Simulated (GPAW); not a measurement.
# Cost against accuracy in the optics of CsPbBr3

Settings are changed, step by step, from a base run on CsPbBr3.

Method: DFT, PBE, plane-wave PAW (GPAW data sets), scalar-relativistic, RPA, optical limit, in GPAW 26.7.0.

## (1) Starting point

Symmetry: Pm-3m, No. 221, cubic system. The conventional cell has a = 5.870 Å, b = 5.870 Å, c = 5.870 Å, α = 90.00°, β = 90.00°, γ = 90.00°. Nearest to Pb lie 6 Br at 2.94 Å. Nearest to Cs lie 12 Br at 4.15 Å. Nearest to Br lie 2 Pb at 2.94 Å and 4 Cs at 4.15 Å. Farther neighbours and most contacts between anions are not listed.

Coordinates:

```
Pb Cs Br
1.0
     5.87000    0.00000    0.00000
     0.00000    5.87000    0.00000
     0.00000    0.00000    5.87000
Pb Cs Br
1 1 3
Direct
  0.50000 0.50000 0.50000
  0.00000 0.00000 0.00000
  0.50000 0.50000 0.00000
  0.50000 0.00000 0.50000
  0.00000 0.50000 0.50000
```

## (2) Bands for the response

At the fixed density, many empty bands are solved on the mesh of the response, since the spectrum sums over them.

This step: DFT, PBE, plane-wave PAW (GPAW data sets), scalar-relativistic, bands at fixed density (GPAW 26.7.0).

nscf.py

```python
from ase.dft.bandgap import bandgap
from gpaw import GPAW, FermiDirac

calc = GPAW('gs.gpw').fixed_density(kpts={'size': (5, 5, 5), 'gamma': True}, nbands=168, convergence={'bands': 162},
                                    occupations=FermiDirac(0.001), txt='nscf.txt')
print('gap (eV)', bandgap(calc, output=None)[0])
print('direct gap (eV)', bandgap(calc, direct=True, output=None)[0])
print('top band over the Fermi level (eV)', min(calc.get_eigenvalues(kpt=k)[161] for k in range(len(calc.get_ibz_k_points()))) - calc.get_fermi_level())
calc.write('full.gpw', mode='all')
```

On the command line:

```sh
> OMP_NUM_THREADS=1 python nscf.py
```

Numbers of over 12 decimals in the logs are rounded to 6 here.

Log:

```text
Diagonalizing LCAO Hamiltonian
Converting LCAO to pw mode
convergence criteria:
- Maximum integral of absolute [eigenst]ate change: 4e-08 eV^2 / valence electron
maximum number of iterations: 150

SCF iterations
|iter     |      energy | eigst |  dens |
|iter:   1||             | +4.06 |       |
|iter:   2||             | +2.90 |       |
|iter:   3||             | +2.01 |       |
[...]
[... 31 further cycles ...]
[...]
|iter:  49||             | -7.33 |       |
|iter:  50||             | -7.36 |       |
|iter:  51||             | -7.43c|       |
SCF steps: 51
  __  _  _
 | _ |_)|_||  |
 |__||  | ||/\| - 26.7.0

Versions:
  Python: 3.12.14
  ASE:    3.29.0
  Numpy:  2.5.5
  Scipy:  1.18.1
  Libxc:  7.0.0

Input parameters:
  mode=PW(ecut=500.0),
  convergence={'bands': 162},
  gpts=array([32, 32, 32]),
  kpts=MonkhorstPack(size=(5, 5, 5), gamma=True),
  maxiter=150,
  nbands=168,
  occupations=Occupations(name='fermi-dirac', width=0.001, fixmagmom=False),
  parallel={},
  xc=XC(name='PBE')

--- standard output ---
gap (eV) 2.597888
direct gap (eV) 2.597888
top band over the Fermi level (eV) 40.339035
```

It took 13 min on 1 thread of Arm Neoverse V1, shared host; peak memory 0.38 GiB.

Read-outs, printed or worked out from the files:

```
gap on the k-mesh      : 2.598 eV
direct gap on the mesh : 2.598 eV
```

## (3) Dielectric function, RPA

Transitions between filled and empty bands, summed over the zone, give the optical response, so mesh, band count and broadening shape it.

The induced potential is part of this response.

This step: DFT, PBE, plane-wave PAW (GPAW data sets), scalar-relativistic, RPA, optical limit (GPAW 26.7.0).

df.py

```python
from gpaw.response.df import DielectricFunction

df = DielectricFunction('full.gpw', frequencies={'type': 'nonlinear', 'domega0': 0.03, 'omega2': 8},
                        ecut=50,
                        eta=0.15,
                        nbands=162,
                        txt='df.txt')
for direction in ['x']:
    df.get_dielectric_function(xc='RPA', direction=direction, filename=f'df_{direction}.csv')
```

On the command line:

```sh
> OMP_NUM_THREADS=1 python df.py
```

Log:

```text
Using integrator: PointIntegrator
NonLinearFrequencyDescriptor(from 0.000 to 64.253 eV, 496 points)
Nonperiodic BCs:  [False False False]
Using integrator: PointIntegrator
NonLinearFrequencyDescriptor(from 0.000 to 64.253 eV, 496 points)
Nonperiodic BCs:  [False False False]

Calculating chi0 body with:
    Ground state adapter containing:
    Number of spins: 1
    Number of kpoints: 125
    Number of irreducible kpoints: 10
    Number of completely occupied states: 22
    Number of partially occupied states: 22

    Linear response parametrization:
    q_c: [0.0, 0.0, 0.0]
[...]
Calculating chi0 optical extensions with:
    Ground state adapter containing:
    Number of spins: 1
    Number of kpoints: 125
    Number of irreducible kpoints: 10
    Number of completely occupied states: 22
    Number of partially occupied states: 22

    Linear response parametrization:
    Number of frequency points: 496
    Planewave cutoff: 50.0
    Number of bands: 162
    Number of planewaves: 171
    Broadening (eta): 0.15
Integrating chi0 head and wings.

Symmetries of q_c:
    Direct symmetries (Uq -> q): 48
    Indirect symmetries (TUq -> q): 0
In total 48 allowed symmetries.

10 groups of equivalent kpoints. 92.0% reduction.

Integral kind: spectral function wings
```

The job ended after 40 s (1 thread; peak memory 0.94 GiB).

Numbers from this step:

- electronic dielectric constant ε∞, mean over x, y and z (by symmetry where fewer were run): 3.961
- main peak of Im epsilon, first axis: 4.278 eV

The Im ε, E ∥ x has structure finer than the step of the table below, so its rows give means over 0.5 eV, whole bins alone (the curve runs from 0 to 14.0 eV). Peaks (eV: height): 3.38: 4.48, 4.29: 6.00, 7.32: 2.72, 10.10: 2.14.

Values under the direct gap are tails of Lorentzian lines. The Im ε, E ∥ x by photon energy; means over each step:

photon energy (eV), Im ε, E ∥ x and a bar:
```
      0.5       0.02 
      1.0       0.05 
      1.5       0.09 
      2.0       0.22 #
      2.5       1.05 ######
      3.0       1.58 ##########
      3.5       3.92 ########################
      4.0       4.40 ###########################
      4.5       4.82 ##############################
      5.0       2.93 ##################
      5.5       1.63 ##########
      6.0       2.00 ############
      6.5       1.74 ###########
      7.0       1.84 ###########
      7.5       2.50 ###############
      8.0       1.86 ###########
      8.5       1.58 ##########
      9.0       1.26 ########
      9.5       1.35 ########
     10.0       2.01 ############
     10.5       1.58 ##########
     11.0       1.31 ########
     11.5       1.38 ########
     12.0       1.10 #######
     12.5       1.05 ######
     13.0       1.05 ######
     13.5       1.23 ########
```

## (4) Scissors of 0.4 eV

The gap is opened by hand; the transitions move up and the static response falls.

Edit df.py of step 3 so:

```diff
@@ -6,2 +6,3 @@
                         nbands=162,
+                        eshift=0.4,
                         txt='df.txt')
```

On the command line:

```sh
> OMP_NUM_THREADS=1 python df.py
```

Log:

```text
Using integrator: PointIntegrator
NonLinearFrequencyDescriptor(from 0.000 to 64.253 eV, 496 points)
Nonperiodic BCs:  [False False False]
Using integrator: PointIntegrator
NonLinearFrequencyDescriptor(from 0.000 to 64.253 eV, 496 points)
Nonperiodic BCs:  [False False False]

Calculating chi0 body with:
    Ground state adapter containing:
    Number of spins: 1
    Number of kpoints: 125
    Number of irreducible kpoints: 10
    Number of completely occupied states: 22
    Number of partially occupied states: 22

    Linear response parametrization:
    q_c: [0.0, 0.0, 0.0]
[...]
Calculating chi0 optical extensions with:
    Ground state adapter containing:
    Number of spins: 1
    Number of kpoints: 125
    Number of irreducible kpoints: 10
    Number of completely occupied states: 22
    Number of partially occupied states: 22

    Linear response parametrization:
    Number of frequency points: 496
    Planewave cutoff: 50.0
    Number of bands: 162
    Number of planewaves: 171
    Broadening (eta): 0.15
Integrating chi0 head and wings.

Symmetries of q_c:
    Direct symmetries (Uq -> q): 48
    Indirect symmetries (TUq -> q): 0
In total 48 allowed symmetries.

10 groups of equivalent kpoints. 92.0% reduction.

Integral kind: spectral function wings
```

It took 41 s on 1 thread; peak memory 0.94 GiB.

This step gave:

| Item | Value |
| --- | --- |
| electronic dielectric constant ε∞, mean over x, y and z (by symmetry where fewer were run) | 3.759 |
| main peak of Im epsilon, first axis | 4.678 eV |

The runs together. The Im ε by photon energy; read off at these points:

```
photon energy (eV)  base run  scissors of 0.4 eV
             0.000         0                   0
             0.250    0.0102             0.00760
             0.500    0.0211              0.0155
             0.750    0.0332              0.0242
             1.000    0.0477              0.0341
             1.250    0.0660              0.0459
             1.500    0.0913              0.0608
             1.750     0.130              0.0807
             2.000     0.200               0.110
             2.250     0.374               0.157
             2.500      1.13               0.252
             2.750      1.27               0.548
             3.000      1.19                1.58
             3.250      3.42                1.09
             3.385      4.48                1.15
             3.500      4.28                1.68
             3.750      2.90                4.41
             3.807      2.83                4.49
             4.000      4.60                3.82
             4.250      5.92                2.98
             4.290      6.00                3.25
             4.500      4.63                5.47
             4.700      4.11                5.96
             4.750      4.06                5.58
             5.000      2.78                4.41
             5.250      2.02                3.69
             5.500      1.48                2.44
             5.750      1.84                1.71
             5.867      2.08                1.50
             6.000      2.04                1.50
             6.250      1.84                2.07
             6.500      1.80                2.02
             6.750      1.54                1.77
             7.000      1.73                1.74
             7.250      2.55                1.52
             7.323      2.72                1.59
             7.500      2.57                1.99
             7.750      2.11                2.73
             8.000      1.76                2.39
             8.250      1.89                1.94
             8.500      1.58                1.77
             8.750      1.25                1.81
             9.000      1.22                1.45
             9.250      1.37                1.19
             9.500      1.26                1.30
             9.750      1.64                1.33
            10.000      2.10                1.34
            10.096      2.14                1.50
            10.250      1.93                1.93
            10.500      1.52                2.14
            10.750      1.43                1.71
            11.000      1.30                1.49
            11.250      1.24                1.38
            11.500      1.37                1.26
            11.750      1.45                1.26
            12.000      1.02                1.50
            12.250     0.996                1.28
            12.500      1.08               0.947
            12.750     0.989                1.07
            13.000      1.02                1.05
            13.250      1.22               0.983
            13.500      1.22                1.08
            13.750      1.19                1.26
```

ε∞ goes from 3.96 to 3.76 and the main peak goes from 4.28 to 4.68 eV, at about the same cost with the bands' step included (this step alone took 41 s, against 40 s).

## (5) Scissors of 0.8 eV

A scissors shift moves all empty bands up rigidly, as a cheap stand-in for the quasiparticle correction.

Edit df.py of step 4 so:

```diff
@@ -6,3 +6,3 @@
                         nbands=162,
-                        eshift=0.4,
+                        eshift=0.8,
                         txt='df.txt')
```

On the command line:

```sh
> OMP_NUM_THREADS=1 python df.py
```

Log:

```text
Using integrator: PointIntegrator
NonLinearFrequencyDescriptor(from 0.000 to 64.253 eV, 496 points)
Nonperiodic BCs:  [False False False]
Using integrator: PointIntegrator
NonLinearFrequencyDescriptor(from 0.000 to 64.253 eV, 496 points)
Nonperiodic BCs:  [False False False]

Calculating chi0 body with:
    Ground state adapter containing:
    Number of spins: 1
    Number of kpoints: 125
    Number of irreducible kpoints: 10
    Number of completely occupied states: 22
    Number of partially occupied states: 22

    Linear response parametrization:
    q_c: [0.0, 0.0, 0.0]
[...]
Calculating chi0 optical extensions with:
    Ground state adapter containing:
    Number of spins: 1
    Number of kpoints: 125
    Number of irreducible kpoints: 10
    Number of completely occupied states: 22
    Number of partially occupied states: 22

    Linear response parametrization:
    Number of frequency points: 496
    Planewave cutoff: 50.0
    Number of bands: 162
    Number of planewaves: 171
    Broadening (eta): 0.15
Integrating chi0 head and wings.

Symmetries of q_c:
    Direct symmetries (Uq -> q): 48
    Indirect symmetries (TUq -> q): 0
In total 48 allowed symmetries.

10 groups of equivalent kpoints. 92.0% reduction.

Integral kind: spectral function wings
```

It took 41 s on 1 thread; peak memory 0.94 GiB.

Numbers from this step:

```
electronic dielectric constant ε∞, mean over x, y and z (by symmetry where fewer were run) : 3.588
main peak of Im epsilon, first axis                                                        : 5.076 eV
```

The runs together. Table of Im ε by photon energy; read off at these points:

```
photon energy (eV)  base run  scissors of 0.8 eV
             0.000         0                   0
             0.250    0.0102             0.00584
             0.500    0.0211              0.0119
             0.750    0.0332              0.0184
             1.000    0.0477              0.0255
             1.250    0.0660              0.0338
             1.500    0.0913              0.0437
             1.750     0.130              0.0560
             2.000     0.200              0.0722
             2.250     0.374              0.0947
             2.500      1.13               0.129
             2.750      1.27               0.189
             3.000      1.19               0.329
             3.250      3.42               0.886
             3.385      4.48                1.57
             3.500      4.28                1.43
             3.750      2.90                1.10
             4.000      4.60                2.75
             4.200      5.69                4.50
             4.250      5.92                4.41
             4.290      6.00                4.32
             4.500      4.63                3.14
             4.750      4.06                3.93
             5.000      2.78                5.73
             5.077      2.50                6.06
             5.250      2.02                4.76
             5.500      1.48                4.14
             5.750      1.84                3.05
             5.867      2.08                2.54
             6.000      2.04                2.17
             6.250      1.84                1.52
             6.500      1.80                1.69
             6.750      1.54                2.06
             7.000      1.73                1.92
             7.250      2.55                1.81
             7.323      2.72                1.80
             7.500      2.57                1.61
             7.750      2.11                1.64
             8.000      1.76                2.37
             8.250      1.89                2.65
             8.500      1.58                2.21
             8.750      1.25                1.81
             9.000      1.22                1.87
             9.250      1.37                1.66
             9.500      1.26                1.32
             9.750      1.64                1.20
            10.000      2.10                1.37
            10.096      2.14                1.37
            10.250      1.93                1.27
            10.500      1.52                1.52
            10.750      1.43                2.08
            11.000      1.30                2.05
            11.250      1.24                1.57
            11.500      1.37                1.46
            11.750      1.45                1.35
            12.000      1.02                1.24
            12.250     0.996                1.32
            12.500      1.08                1.54
            12.750     0.989                1.10
            13.000      1.02               0.968
            13.250      1.22                1.09
            13.500      1.22                1.01
            13.750      1.19                1.02
```

ε∞ goes from 3.96 to 3.59 and the main peak goes from 4.28 to 5.08 eV, at about the same cost with the bands' step included (this step alone took 41 s, against 40 s).

The most distinct maxima of the Im ε (base run) lie at 3.38, 4.29, 7.32 and 10.10 eV, the highest at 4.29 eV. 

## (6) Scissors of 1.2 eV

Edit df.py of step 5 so:

```diff
@@ -6,3 +6,3 @@
                         nbands=162,
-                        eshift=0.8,
+                        eshift=1.2,
                         txt='df.txt')
```

On the command line:

```sh
> OMP_NUM_THREADS=1 python df.py
```

Log:

```text
Using integrator: PointIntegrator
NonLinearFrequencyDescriptor(from 0.000 to 64.253 eV, 496 points)
Nonperiodic BCs:  [False False False]
Using integrator: PointIntegrator
NonLinearFrequencyDescriptor(from 0.000 to 64.253 eV, 496 points)
Nonperiodic BCs:  [False False False]

Calculating chi0 body with:
    Ground state adapter containing:
    Number of spins: 1
    Number of kpoints: 125
    Number of irreducible kpoints: 10
    Number of completely occupied states: 22
    Number of partially occupied states: 22

    Linear response parametrization:
    q_c: [0.0, 0.0, 0.0]
[...]
Calculating chi0 optical extensions with:
    Ground state adapter containing:
    Number of spins: 1
    Number of kpoints: 125
    Number of irreducible kpoints: 10
    Number of completely occupied states: 22
    Number of partially occupied states: 22

    Linear response parametrization:
    Number of frequency points: 496
    Planewave cutoff: 50.0
    Number of bands: 162
    Number of planewaves: 171
    Broadening (eta): 0.15
Integrating chi0 head and wings.

Symmetries of q_c:
    Direct symmetries (Uq -> q): 48
    Indirect symmetries (TUq -> q): 0
In total 48 allowed symmetries.

10 groups of equivalent kpoints. 92.0% reduction.

Integral kind: spectral function wings
```

Elapsed: 40 s, on 1 thread; peak memory 0.94 GiB.

Read-outs, printed or worked out from the files:

```
electronic dielectric constant ε∞, mean over x, y and z (by symmetry where fewer were run) : 3.441
main peak of Im epsilon, first axis                                                        : 5.473 eV
```

The Im ε has structure finer than the step of the table below, so its rows give means over 0.5 eV, whole bins alone (the curve runs from 0 to 14.0 eV). Peaks (eV: height): base run 3.38: 4.48, 4.29: 6.00, 7.32: 2.72, 10.10: 2.14; scissors of 1.2 eV 4.61: 4.50, 5.47: 6.02, 8.58: 2.73, 11.33: 2.15.

The runs together. Table of Im ε by photon energy; means over each step:

```
photon energy (eV)  base run  scissors of 1.2 eV
               0.5    0.0213             0.00939
               1.0    0.0483              0.0199
               1.5    0.0935              0.0332
               2.0     0.216              0.0523
               2.5      1.05              0.0845
               3.0      1.58               0.157
               3.5      3.92               0.583
               4.0      4.40                1.30
               4.5      4.82                3.45
               5.0      2.93                3.59
               5.5      1.63                5.37
               6.0      2.00                3.74
               6.5      1.74                1.92
               7.0      1.84                1.87
               7.5      2.50                1.87
               8.0      1.86                1.64
               8.5      1.58                2.47
               9.0      1.26                2.06
               9.5      1.35                1.77
              10.0      2.01                1.29
              10.5      1.58                1.33
              11.0      1.31                1.76
              11.5      1.38                1.84
              12.0      1.10                1.42
              12.5      1.05                1.29
              13.0      1.05                1.33
              13.5      1.23                1.03
```

ε∞ goes from 3.96 to 3.44 and the main peak goes from 4.28 to 5.47 eV, at about the same cost with the bands' step included (this step alone took 40 s, against 40 s).

[end of part 1 of 2]

[Machine, clock and banner lines and Python warnings are left out of the logs.]

[Logs are printed without paths, hosts, clocks, repeated set-up lines and the standing remarks that a program may print on its own settings, such as how far it seeks lower states.]

[Hosts, paths, dates, database ids (printed as entryN), source tags and the programs' standing remarks are cut or masked in the printed files.]
